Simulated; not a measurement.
# Quasi-harmonic thermodynamics of CdO (Monteponite, Fm-3m), part 2 of 5

How much does CdO (Monteponite) expand with temperature?

Experimental results on record:
- heat capacity C_P per formula unit 43.7 J/mol/K near room temperature (given in “High-Throughput Prediction of Finite-Temperature Properties using the Quasi-Harmonic Approximation”, 2016, arXiv:1603.06924)

DFT LDA, scalar-relativistic, plane waves, PAW (the session's first sound run).

So far. Step 2 (Probe on a coarse mesh): The start is under -6.1 GPa at this level and looks like a metal on this mesh. Step 4 (Tight relaxation): The residual pressure is 0.0053 GPa, small enough for phonons.

### 5. The quasi-harmonic study, q-mesh 2×2×2

The study relaxes the crystal at several strains, solves the phonons on some of them and minimises the free energy at each temperature (static energy, vibrations, the electrons in a metal, and PV under a set pressure); the q-mesh sets how far the force constants reach.

File input.yaml:

```yaml
crystal:
  lattice:
    - [0.0, 2.3169478533, 2.3169478533]
    - [2.3169478533, 0.0, 2.3169478533]
    - [2.3169478533, 2.3169478533, 0.0]
  atoms:
    - { symbol: Cd, position: [0.0, 0.0, 0.0] }
    - { symbol: O, position: [0.5, 0.5, 0.5] }
kpoints:
  mp_grid: { grid: [16, 16, 16] }
hamiltonian:
  xc: lda
scf:
  occupations: { method: methfessel_paxton, width: 0.2 }
  lower_state_search: "off"
output:
  eigenvalues: true
phonons:
  method: dfpt
  qmesh: [2, 2, 2]
  temperatures: { t_max: 1200.0, t_step: 50 }
  thermal_expansion: {}
```

On the command line:

```console
$ dft run input.yaml --threads 8 --pin off --max-ram 16384MiB --backend cpu --events-out ev --progress --plain --runs-dir out
```

Numbers of over 12 decimals in the logs are rounded to 6 here.

The program printed:

```text
[...]
Crystal: 2 atoms, lattice volume = 24.876 Å³
Basis set: ecut = 487.2 eV, 609 PW (Γ), exchange–correlation on 48×48×48 points (8 copies of the dense FFT grid, shifted against one another)
Bands: 17, of which v1, the nominal top of the filled ones, is band 13 counted from 1 (12 counted from 0)
Symmetry: 48 space group operations
[...]
k-points: 145 of 4096
[...]
SCF iter   1: F=—  HF=-8672.768050 eV  |F-HF|=—  |Δ(HF+E_count)|=         —  Δρ=1.90e-2  dr2=7.71e-2  ethr=1.77e-3  ⟨swp⟩=4.2  Hψ=10383  notcnv=0
[...]
SCF iter   9: F=-8672.746040 eV  HF=-8672.746040 eV  |F-HF|=0.00e0  |Δ(HF+E_count)|=  1.46e-11  S|Δr|=    0.00e0  Δρ=7.72e-8  dr2=9.36e-13  ethr=1.00e-12  ⟨swp⟩=5.0  Hψ=9117  notcnv=0
SCF 1 converged in 9 iterations: F = -8672.746040 eV  dr2 = 9.36e-13
[...]
relax step   1: F+E_penalty+E_count = -8672.74603989 eV  Δ(F+E_penalty+E_count) = +0.000e0 eV  max|allowed force component| = 1.015e-28 eV/Å  Δτ_max = 0.0000 Å  (9 SCF iters, accepted)
SCF converged after 9 iterations
[...]
Free energy (F): -8672.746040 eV
[...]
Internal energy: -8672.748802 eV  (E = F + TS)
E sigma→0 (E₀):  -8672.746730 eV
Entropy (-TS):   0.002762 eV (1.381 meV/atom)
Fermi energy:    13.200904 eV
[...]
--- Stress (GPa, compression-positive) ---
        0.003333      -0.000000       0.000000
       -0.000000       0.003333       0.000000
        0.000000      -0.000000       0.003333
  P = ⅓ Tr σ = 0.0033 GPa (0.033 kbar)
--- Band table (eV; the first three rows and the last of 145) ---
  k-point 0: bands = [... 9 lower, 6.7369, 11.5829, 11.5829, 11.5829, 12.7293, 27.5179, 30.3426, 30.3426]
  k-point 1: bands = [... 9 lower, 6.6999, 11.1321, 11.6502, 11.6502, 13.2375, 27.1559, 29.7461, 29.9687]
  k-point 2: bands = [... 9 lower, 6.6338, 10.4584, 11.8366, 11.8366, 14.0888, 26.0820, 29.1041, 29.1041]
  k-point 144: bands = [... 9 lower, 7.4562, 9.9141, 9.9141, 11.1436, 19.2036, 22.0610, 22.0610, 23.9875]
── thermal expansion: 3 new cells, 3 in all ──
thermal expansion: relaxation of cell 2
thermal expansion: relaxation of cell 3
── thermal expansion: 2 new cells, 5 in all ──
thermal expansion: relaxation of cell 4
thermal expansion: electrons of cell 4
thermal expansion: phonons of cell 4
thermal expansion: relaxation of cell 5
thermal expansion: electrons of cell 1
thermal expansion: electrons of cell 2
thermal expansion: electrons of cell 3
thermal expansion: electrons of cell 5
thermal expansion: phonons of cell 5
── thermal expansion: 6 new cells, 11 in all ──
thermal expansion: relaxation of cell 6
thermal expansion: relaxation of cell 7
thermal expansion: relaxation of cell 8
thermal expansion: relaxation of cell 9
thermal expansion: relaxation of cell 10
thermal expansion: relaxation of cell 11
thermal expansion: electrons of cell 6
thermal expansion: electrons of cell 7
thermal expansion: electrons of cell 8
thermal expansion: electrons of cell 9
thermal expansion: electrons of cell 10
thermal expansion: electrons of cell 11
thermal expansion: phonons of cell 6
thermal expansion: phonons of cell 7
thermal expansion: phonons of cell 8
--- Relaxed structure (1 steps of the walk, 1 accepted, 0 SCFs on fresh bases) ---
  F+E_penalty+E_count = -8672.74603989 eV   max|allowed force component| = 1.015e-28 eV/Å
  atoms:
    - { symbol: Cd, position: [0.0, 0.0, 0.0] }
    - { symbol: O, position: [0.500000, 0.500000, 0.500000] }
--- Thermal expansion: 11 cells in 3 rounds, 0 GPa ---
  no lower state was looked for at cell 4: scf.lower_state_search: off
  without vibrations: a 3.27677, b 3.27677, c 3.27677 Å, V 24.8784 Å³, B 162.55 GPa
  at 0 K: a 3.28437, b 3.28437, c 3.28437 Å, V 25.0520 Å³, B 158.37 GPa
  zero-point expansion: a +0.232, b +0.232, c +0.232, V +0.698 %
      T/K        a/Å        b/Å        c/Å       V/Å³ | expansion of a, b, c, V (1e-6/K)   | that of V in the mean from 25 °C | C_P, C_V (J/mol K of the cell) | B_T, B_S (GPa)
     0.00    3.28437    3.28437    3.28437    25.0520 |    0.00    0.00    0.00    0.00 |   23.93 |     0.000     0.000 |   158.37   158.37
   150.00    3.28652    3.28652    3.28652    25.1012 |    9.34    9.34    9.34   28.03 |   35.00 |    35.150    34.873 |   155.27   156.51
   298.15    3.29222    3.29222    3.29222    25.2320 |   13.32   13.32   13.32   39.96 |       - |    46.104    45.029 |   148.53   152.08
   400.00    3.29693    3.29693    3.29693    25.3405 |   14.69   14.69   14.69   44.07 |   42.20 |    48.849    47.150 |   143.25   148.41
   550.00    3.30463    3.30463    3.30463    25.5184 |   16.41   16.41   16.41   49.22 |   45.07 |    51.270    48.513 |   134.63   142.28
   700.00    3.31323    3.31323    3.31323    25.7182 |   18.31   18.31   18.31   54.93 |   47.95 |    53.230    49.144 |   124.92   135.30
   850.00    3.32292    3.32292    3.32292    25.9445 |   20.76   20.76   20.76   62.27 |   51.17 |    55.367    49.502 |   113.91   127.40
  1000.00    3.33409    3.33409    3.33409    26.2071 |   24.22   24.22   24.22   72.67 |   55.06 |    58.179    49.740 |   101.26   118.44
  1150.00    3.34749    3.34749    3.34749    26.5241 |   29.70   29.70   29.70   89.09 |   60.12 |    62.515    49.922 |    86.37   108.15
  1200.00    3.35267    3.35267    3.35267    26.6476 |   32.34   32.34   32.34   97.02 |   62.21 |    64.610    49.976 |    80.73   104.37
  the static fit leaves 0.002 meV an atom of the energies and, of the stresses, 0.000 GPa of each cell's largest along a strain (root mean squares over the cells), whose Pulay part it has at -0.050 GPa
  vibrations' free energy: its fit leaves 0.0078 meV an atom at the most
  the electrons' free energy at temperature is in it; its fit leaves 0.0002 meV an atom at the most
  free energies summed between the sampled wave vectors
  estimated error of the fitted expansion in any direction: up to 1.764e-6/K, at 1200 K (an estimate, not a bound: it was exceeded on models of known expansion)
  by sums over the sampled wave vectors an expansion of the volume parts by up to 103.91e-6/K
  by a static energy of one degree less an expansion of the volume parts by up to 0.25e-6/K
  the FFT grids of the static calculations differ: 24 × 24 × 24, 25 × 25 × 25
```

Run time: 3.9 min. Hardware: 8 threads of Arm Neoverse V2, shared host; peak memory 1.6 GiB.

Numbers from this step:

```
pressure                                         : 0.003333 GPa
volume expansion coefficient at 298 K            : 39.96 1e-6/K
C_P at 298 K                                     : 23.05 J/mol-atom/K
entropy at 298 K                                 : 29.09 J/mol-atom/K
isothermal bulk modulus at 298 K                 : 148.5 GPa
Grüneisen parameter at 298 K                     : 2.003
volume at 298 K                                  : 12.62 Å³/atom
principal linear expansion coefficients at 298 K : 13.32, 13.32, 13.32 1e-6/K
```

Strained cells of the study; zero-point energy where phonons were solved; the pressures are stresses at a fixed cutoff and can carry an offset from the finite basis. Expansion cells, by row:

```
cell  |a| (Å)  |b| (Å)  |c| (Å)  V (Å³/atom)  E - E_lowest (meV/atom)  pressure, compression positive (GPa)  gap (eV)  zero-point energy (meV/atom)
   1    3.277    3.277    3.277        12.44                        0                                -0.047         -                             -
   2    3.303    3.303    3.303        12.74                    3.522                                -3.718         -                             -
   3    3.251    3.251    3.251        12.14                    3.696                                 4.068         -                             -
   4    3.277    3.277    3.277        12.44                    0.001                                -0.095         -                         40.83
   5    3.293    3.293    3.293        12.63                    1.444                                -2.438         -                         39.53
   6    3.318    3.318    3.318        12.91                    8.563                                 -5.62         -                          37.6
   7    3.339    3.339    3.339        13.16                    18.85                                -8.021         -                         35.97
   8    3.359    3.359    3.359         13.4                    32.86                                 -10.2         -                         34.33
   9    3.244    3.244    3.244        12.07                    5.711                                 5.126         -                             -
  10    3.261    3.261    3.261        12.26                    1.382                                 2.424         -                             -
  11    3.386    3.386    3.386        13.73                    56.02                                -12.71         -                             -
```

Quasi-harmonic; a, b, c are the run's own cell vectors. Expansion, by row:

```
T (K)  a (Å)  b (Å)  c (Å)  alpha (deg)  beta (deg)  gamma (deg)  cell volume (Å³/cell)  alpha_a (1e-6/K)  alpha_b (1e-6/K)  alpha_c (1e-6/K)  alpha_V (1e-6/K)  C_P (J/mol-atom/K)  C_V (J/mol-atom/K)  S (J/mol-atom/K)  B_T (GPa)  B_S (GPa)  Grueneisen  extrapolation  fit error (1e-6/K)
    0  3.284  3.284  3.284           60          60           60                  25.05                 0                 0                 0                 0                   0                   0                 0      158.4      158.4           -              0                   0
   50  3.284  3.284  3.284           60          60           60                  25.05              2.32              2.32              2.32              6.97               5.538               5.535             2.463      158.2      158.2       1.503              0                0.02
  100  3.285  3.285  3.285           60          60           60                  25.07              6.35              6.35              6.35             19.04                12.9               12.86             8.724      157.1      157.6       1.755              0                0.02
  150  3.287  3.287  3.287           60          60           60                   25.1              9.34              9.34              9.34             28.03               17.57               17.44             14.92      155.3      156.5       1.886              0                0.02
  200  3.288  3.288  3.288           60          60           60                  25.14             11.22             11.22             11.22             33.66               20.32               20.06             20.39      153.2      155.2       1.945              0                0.04
  250   3.29   3.29   3.29           60          60           60                  25.18             12.45             12.45             12.45             37.36                  22                21.6             25.12      150.9      153.7       1.979              0                0.05
298.1  3.292  3.292  3.292           60          60           60                  25.23             13.32             13.32             13.32             39.96               23.05               22.52             29.09      148.5      152.1       2.003              0                0.06
  300  3.292  3.292  3.292           60          60           60                  25.23             13.35             13.35             13.35             40.05               23.09               22.54             29.23      148.4        152       2.004              0                0.06
  350  3.295  3.295  3.295           60          60           60                  25.29             14.07             14.07             14.07              42.2               23.85               23.16             32.85      145.9      150.3       2.024              0                0.06
  400  3.297  3.297  3.297           60          60           60                  25.34             14.69             14.69             14.69             44.07               24.42               23.57             36.07      143.2      148.4       2.043              0                0.06
  450  3.299  3.299  3.299           60          60           60                   25.4             15.27             15.27             15.27             45.81               24.89               23.87             38.98      140.5      146.5       2.061              0                0.05
  500  3.302  3.302  3.302           60          60           60                  25.46             15.84             15.84             15.84             47.51               25.28               24.09             41.62      137.6      144.4        2.08              0                0.05
  550  3.305  3.305  3.305           60          60           60                  25.52             16.41             16.41             16.41             49.22               25.64               24.26             44.05      134.6      142.3       2.099              0                0.05
  600  3.307  3.307  3.307           60          60           60                  25.58                17                17                17             51.01               25.97               24.39             46.29      131.5      140.1       2.119              0                0.06
  650   3.31   3.31   3.31           60          60           60                  25.65             17.63             17.63             17.63              52.9               26.29               24.49             48.38      128.3      137.7        2.14              0                0.07
  700  3.313  3.313  3.313           60          60           60                  25.72             18.31             18.31             18.31             54.93               26.61               24.57             50.34      124.9      135.3       2.162              0                0.09
  750  3.316  3.316  3.316           60          60           60                  25.79             19.05             19.05             19.05             57.14               26.95               24.64             52.19      121.4      132.8       2.186              0                0.11
  800   3.32   3.32   3.32           60          60           60                  25.87             19.86             19.86             19.86             59.57                27.3                24.7             53.94      117.7      130.2       2.211              0                0.13
  850  3.323  3.323  3.323           60          60           60                  25.94             20.76             20.76             20.76             62.27               27.68               24.75             55.61      113.9      127.4       2.239              0                0.15
  900  3.326  3.326  3.326           60          60           60                  26.03             21.77             21.77             21.77              65.3                28.1                24.8              57.2      109.9      124.5       2.268              0                0.15
  950   3.33   3.33   3.33           60          60           60                  26.11             22.91             22.91             22.91             68.73               28.56               24.84             58.73      105.7      121.6         2.3              0                0.13
 1000  3.334  3.334  3.334           60          60           60                  26.21             24.22             24.22             24.22             72.67               29.09               24.87             60.21      101.3      118.4       2.335              0                 0.1
 1050  3.338  3.338  3.338           60          60           60                  26.31             25.75             25.75             25.75             77.24                29.7                24.9             61.64      96.58      115.2       2.373              0                0.13
 1100  3.343  3.343  3.343           60          60           60                  26.41             27.54             27.54             27.54             82.63               30.41               24.93             63.04      91.63      111.8       2.415              0                0.37
 1150  3.347  3.347  3.347           60          60           60                  26.52              29.7              29.7              29.7             89.09               31.26               24.96             64.41      86.37      108.2       2.462              0                0.82
 1200  3.353  3.353  3.353           60          60           60                  26.65             32.34             32.34             32.34             97.02                32.3               24.99             65.76      80.73      104.4       2.515              0                1.76
```

Expansion coefficient against temperature; values in 1e-6/K:

```
temperature (K)  volume  principal 1
              0       0            0
             50    6.97         2.32
            100    19.0         6.35
            150    28.0         9.34
            200    33.7         11.2
            250    37.4         12.4
            298    40.0         13.3
            300    40.0         13.3
            350    42.2         14.1
            400    44.1         14.7
            450    45.8         15.3
            500    47.5         15.8
            550    49.2         16.4
            600    51.0           17
            650    52.9         17.6
            700    54.9         18.3
            750    57.1         19.1
            800    59.6         19.9
            850    62.3         20.8
            900    65.3         21.8
            950    68.7         22.9
           1000    72.7         24.2
           1050    77.2         25.8
           1100    82.6         27.5
           1150    89.1         29.7
           1200    97.0         32.3
```

At 298 K the volume expansion is 40.0 × 10⁻⁶/K and B_T is 149 GPa. The q-mesh is coarse, so this is a first estimate. The program raised the cutoff to 487.2 eV by itself: with no cutoff typed, the study takes about 1.16 times the default for its relaxations and scales it with the volume for the phonons.

[end of part 2 of 5]

[Logs are printed without paths, hosts, clocks, repeated set-up lines and the standing remarks that a program may print on its own settings, such as how far it seeks lower states.]

[Hosts, paths, dates, database ids (printed as entryN), source tags and the programs' standing remarks are cut or masked in the printed files.]

[A step with changed settings may run another functional than the one named; its input shows which.]

[Pressures of single members of a volume series are the stress at the run's cutoff; with an incomplete basis they can lie off −dE/dV of the same runs, and they are not shown converged.]
